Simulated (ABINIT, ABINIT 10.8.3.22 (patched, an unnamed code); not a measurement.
**Quasiparticle gap of BaS (Fm-3m) in ABINIT**

How does a plane-wave GW calculation on BaS (Fm-3m) run from the first input to the gap?

Calculated with ABINIT 10.8.3.22 (patched build); LDA and many-body steps on it, plane waves.

**1. The structure**

It takes space group Fm-3m (No. 225, cubic). Conventional cell: a = 6.388 Å, b = 6.388 Å, c = 6.388 Å, α = 90.00°, β = 90.00°, γ = 90.00°. Nearest to Ba lie 6 S at 3.19 Å. Nearest to S lie 6 Ba at 3.19 Å. Farther neighbours and most contacts between anions are not listed.

The cell and positions come from the Crystallography Open Database and are kept as given unless a step says otherwise. Spin-orbit coupling is left out unless a step names it.

**2. Ground state**

This step: ABINIT 10.8.3.22 (patched build); DFT, LDA, plane waves, norm-conserving pseudopotentials.

The ground-state density comes first.

Contents of run.abi:

```
acell 3*1.0 Angstrom
rprim 
  0.000000000000 3.193750000000 3.193750000000
  3.193750000000 0.000000000000 3.193750000000
  3.193750000000 3.193750000000 0.000000000000
ntypat 2
znucl 56 16
natom 2
typat 1 2
xred 
  0.000000000000 0.000000000000 0.000000000000
  0.500000000000 0.500000000000 0.500000000000
pp_dirpath "pseudos"
pseudos "Ba.upf, S.upf"
ecut 21
ngkpt 6 6 6
nshiftk 1
shiftk 0 0 0
kptopt 1
chksymbreak 0
nband 13
occopt 1
tolvrs 1e-10
nstep 60
prtwf 0
optforces 0
optstress 0
indata_prefix "in"
outdata_prefix "out"
tmpdata_prefix "tmp"
```

Command:

```sh
> abinit run.abi > log
```

Numbers of over 12 decimals in the logs are rounded to 6 here.

Output:

```text
.Version 10.8.3.22 of ABINIT. v10.8.2 released Aug 2026.

 Symmetries : space group Fm -3 m (#225); Bravais cF (face-center cubic)
================================================================================
 Values of the parameters that define the memory need of the present run
     intxc =       0    ionmov =       0      iscf =       7    lmnmax =       6
     lnmax =       6     mgfft =      36  mpssoang =       3    mqgrid =    3001
     natom =       2  nloc_mem =       1    nspden =       1   nspinor =       1
    nsppol =       1      nsym =      48    n1xccc =    2501    ntypat =       2
    occopt =       1   xclevel =       1
-    mband =          13        mffmem =           1         mkmem =          16
       mpw =        2030          nfft =       46656          nkpt =          16
================================================================================
  Rough estimation (10% accuracy) of disk space for files :
================================================================================

--------------------------------------------------------------------------------
------------- Echo of variables that govern the present computation ------------
--------------------------------------------------------------------------------
 -outvars: echo values of preprocessed input variables --------
            acell      1.8897261259E+00  1.8897261259E+00  1.8897261259E+00 Bohr

      chksymbreak           0
             ecut      2.10000000E+01 Hartree
-          fftalg         112

              ixc       -1012
              kpt      0.00000000E+00  0.00000000E+00  0.00000000E+00
                       1.66666667E-01  0.00000000E+00  0.00000000E+00
                       3.33333333E-01  0.00000000E+00  0.00000000E+00
                       5.00000000E-01  0.00000000E+00  0.00000000E+00
                       1.66666667E-01  1.66666667E-01  0.00000000E+00
                       3.33333333E-01  1.66666667E-01  0.00000000E+00
                       5.00000000E-01  1.66666667E-01  0.00000000E+00
                      -3.33333333E-01  1.66666667E-01  0.00000000E+00
                      -1.66666667E-01  1.66666667E-01  0.00000000E+00
   [... 5 further rows ...]
                      -3.33333333E-01  3.33333333E-01  1.66666667E-01
                      -3.33333333E-01  5.00000000E-01  1.66666667E-01
         kptrlatt        6    0    0      0    6    0      0    0    6
          kptrlen      5.12113274E+01
P           mkmem          16
            natom           2
            nband          13
            ngfft          36      36      36
             nkpt          16
            nstep          60
             nsym          48
           ntypat           2
              occ      2.000000  2.000000  2.000000  2.000000  2.000000  2.000000
                       2.000000  2.000000  0.000000  0.000000  0.000000  0.000000
                       0.000000
        optforces           0
        optstress           0
            prtwf           0
            rprim      0.0000000000E+00  3.1937500000E+00  3.1937500000E+00
[...]
spgroup         225

           tolvrs      1.00000000E-10

             xred      0.0000000000E+00  0.0000000000E+00  0.0000000000E+00
[...]
znucl       56.00000   16.00000

================================================================================

 chkinp: Checking input parameters for consistency.

================================================================================
== DATASET  1 ==================================================================
-   mpi_nproc: 1, omp_nthreads: -1 (-1 if OMP is not activated)

--- !DatasetInfo
iteration_state: {dtset: 1, }
dimensions: {natom: 2, nkpt: 16, mband: 13, nsppol: 1, nspinor: 1, nspden: 1, mpw: 2030, }
cutoff_energies: {ecut:  21.0, pawecutdg:  -1.0, }
electrons: {nelect:   1.60000000E+01, charge:   0.00000000E+00, occopt:   1.00000000E+00, tsmear:   1.00000000E-02, }

 Real(R)+Recip(G) space primitive vectors, cartesian coordinates (Bohr,Bohr^-1):
 R(1)=  0.0000000  6.0353128  6.0353128  G(1)= -0.0828457  0.0828457  0.0828457
 R(2)=  6.0353128  0.0000000  6.0353128  G(2)=  0.0828457 -0.0828457  0.0828457
 R(3)=  6.0353128  6.0353128  0.0000000  G(3)=  0.0828457  0.0828457 -0.0828457
 Unit cell volume ucvol=  4.3967255E+02 bohr^3
 Angles (23,13,12)=  6.00000000E+01  6.00000000E+01  6.00000000E+01 degrees

 getcut: wavevector=  0.0000  0.0000  0.0000  ngfft=  36  36  36
         ecut(hartree)=     21.000   => boxcut(ratio)=   2.04462

--- Pseudopotential description ------------------------------------------------
- Ba Generated using ONCVPSP code by D. R. Hamann
- 56.00000  10.00000  180309                  znucl, zion, pspdat
12 -1012 2 -1 1912                            pspcod,pspxc,lmax,lloc,mmax
     nproj     2     2     2
  pspatm : epsatm=   25.95172157
         --- l  ekb(1:nproj) -->
[...]
pspatm: atomic psp has been read  and splines computed

- S Generated using ONCVPSP code by D. R. Hamann
- 16.00000   6.00000  180309                  znucl, zion, pspdat
12 -1012 2 -1 1132                            pspcod,pspxc,lmax,lloc,mmax
     nproj     2     2     2
  pspatm : epsatm=    8.64647033
         --- l  ekb(1:nproj) -->
[...]
2   -2.858321   -0.603195
 pspatm: atomic psp has been read  and splines computed

   5.53571070E+02                                ecore*ucvol(ha*bohr**3)
--------------------------------------------------------------------------------

_setup2: Arith. and geom. avg. npw (full set) are    2024.069    2024.057

================================================================================

--- !BeginCycle
iteration_state: {dtset: 1, }
solver: {iscf: 7, nstep: 60, nline: 4, wfoptalg: 0, }
tolerances: {tolvrs: 1.00E-10, }

     iter   Etot(hartree)      deltaE(h)  residm     vres2
 ETOT  1  -39.345362869927    -3.935E+01 2.207E-02 1.157E+02
 ETOT  2  -39.377119259255    -3.176E-02 1.480E-02 2.382E+01
 ETOT  3  -39.384068487205    -6.949E-03 6.597E-04 1.955E-01
 ETOT  4  -39.384114201425    -4.571E-05 2.772E-04 1.442E-03
 ETOT  5  -39.384114348094    -1.467E-07 5.393E-05 1.471E-04
 ETOT  6  -39.384114378538    -3.044E-08 2.310E-05 3.246E-06
 ETOT  7  -39.384114378862    -3.242E-10 2.049E-05 1.253E-07
 ETOT  8  -39.384114378895    -3.290E-11 9.496E-06 1.165E-09
 ETOT  9  -39.384114378895     3.979E-13 8.454E-06 1.167E-11

 At SCF step    9       vres2   =  1.17E-11 < tolvrs=  1.00E-10 =>converged.

--- !ResultsGS
iteration_state: {dtset: 1, }
comment   : Summary of ground state results
lattice_vectors:
- [  0.0000000,   6.0353128,   6.0353128, ]
- [  6.0353128,   0.0000000,   6.0353128, ]
- [  6.0353128,   6.0353128,   0.0000000, ]
lattice_lengths: [   8.53522,    8.53522,    8.53522, ]
lattice_angles: [ 60.000,  60.000,  60.000, ] # degrees, (23, 13, 12)
lattice_volume:   4.3967255E+02
convergence: {deltae:  3.979E-13, res2:  1.167E-11, residm:  8.454E-06, diffor:  0.000E+00, }
etotal    :  -3.93841144E+01
entropy   :   0.00000000E+00
fermie    :   1.28490472E-01
cartesian_stress_tensor: null
pressure_GPa: null
xred      :
- [  0.0000E+00,   0.0000E+00,   0.0000E+00, Ba]
- [  5.0000E-01,   5.0000E-01,   5.0000E-01,  S]
cartesian_forces: null
force_length_stats: {min: null, max: null, mean: null, }

 Integrated electronic density in atomic spheres:
 ------------------------------------------------
 Atom  Sphere_radius  Integrated_density
    1        2.00000          5.25005712
    2        2.00000          3.88546442
================================================================================

 ----iterations are completed or convergence reached----

 Mean square residual over all n,k,spin=   79.903E-09; max=  84.544E-07
 reduced coordinates (array xred) for    2 atoms
       0.000000000000      0.000000000000      0.000000000000
       0.500000000000      0.500000000000      0.500000000000
 rms dE/dt=  0.0000E+00; max dE/dt=  0.0000E+00; dE/dt below (all hartree)
    1       0.000000000000      0.000000000000      0.000000000000
    2       0.000000000000      0.000000000000      0.000000000000

 cartesian coordinates (angstrom) at end:
    1      0.000000     0.000000     0.000000
    2      3.193750     3.193750     3.193750
 length scales=  1.889726125908  1.889726125908  1.889726125908 bohr
              =  1.000000000000  1.000000000000  1.000000000000 angstroms
 prteigrs : about to open file out_EIG
 Fermi (or HOMO) energy (hartree) =   0.12849   Average Vxc (hartree)=  -0.33729
 Eigenvalues (hartree) for nkpt=  16  k points:
 kpt#   1, nband= 13, wtk=  0.00463, kpt=  0.0000  0.0000  0.0000 (reduced coord)
  -0.83003   -0.27821   -0.27821   -0.27821   -0.25031    0.12849    0.12849    0.12849
   0.25058    0.26618    0.26618    0.26618    0.30232
 prteigrs : prtvol=0 or 1, do not print more k-points.

--- !EnergyTerms
iteration_state     : {dtset: 1, }
comment             : Components of total free energy in Hartree
kinetic             :  1.03748933747366E+01
hartree             :  4.57530464122946E+00
xc                  : -9.85663958915363E+00
Ewald energy        : -3.12456541786108E+01
psp_core            :  1.25905306829762E+00
local_psp           : -1.95224739187238E+01
non_local_psp       :  5.03140222332993E+00
total_energy        : -3.93841143788947E+01
total_energy_eV     : -1.07169634832000E+03
band_energy         : -3.26265714020685E+00

== END DATASET(S) ==============================================================
================================================================================

 -outvars: echo values of variables after computation  --------
           etotal     -3.9384114379E+01
            nband          13
             nkpt          16
          spgroup         225
 [... the other variables as echoed above ...]

 Calculation completed.
```

It took 13 s on 1 MPI rank of Arm Neoverse V1, shared host; peak memory 0.07 GiB.

Numbers from this step:

| Quantity | Value |
| --- | --- |
| total energy | -1071.6963 eV |
| gap | 1.948 eV |
| k of the valence top | 0, 0, 0 |
| k of the conduction bottom | 0.5, 0.5, 0 |
| least direct gap | 2.079 eV |

The gap is indirect, with the least direct gap 0.13 eV higher.

(Continued in part 2 of 3.)

[Paths, hosts, dates, memory and timing lines, banners, echoed tables and standing remarks are left out of the program output.]

[Logs are printed without paths, hosts, clocks, repeated set-up lines and the standing remarks that a program may print on its own settings, such as how far it seeks lower states.]

[Runs of the session that timed out or met a known fault of the program may be left out.]

[Hosts, paths, dates, database ids (printed as entryN), source tags and the programs' standing remarks are cut or masked in the printed files.]

[G0W0 gaps are taken among the corrected bands and points alone; a level outside them can change the order at an edge.]

[Where the unnamed code stands beside ABINIT at settings called matched, ABINIT's density can come from a denser mesh and the files from another edition; pairs whose starting gaps differed by over 0.03 eV were left out, so agreement reads better than it is.]
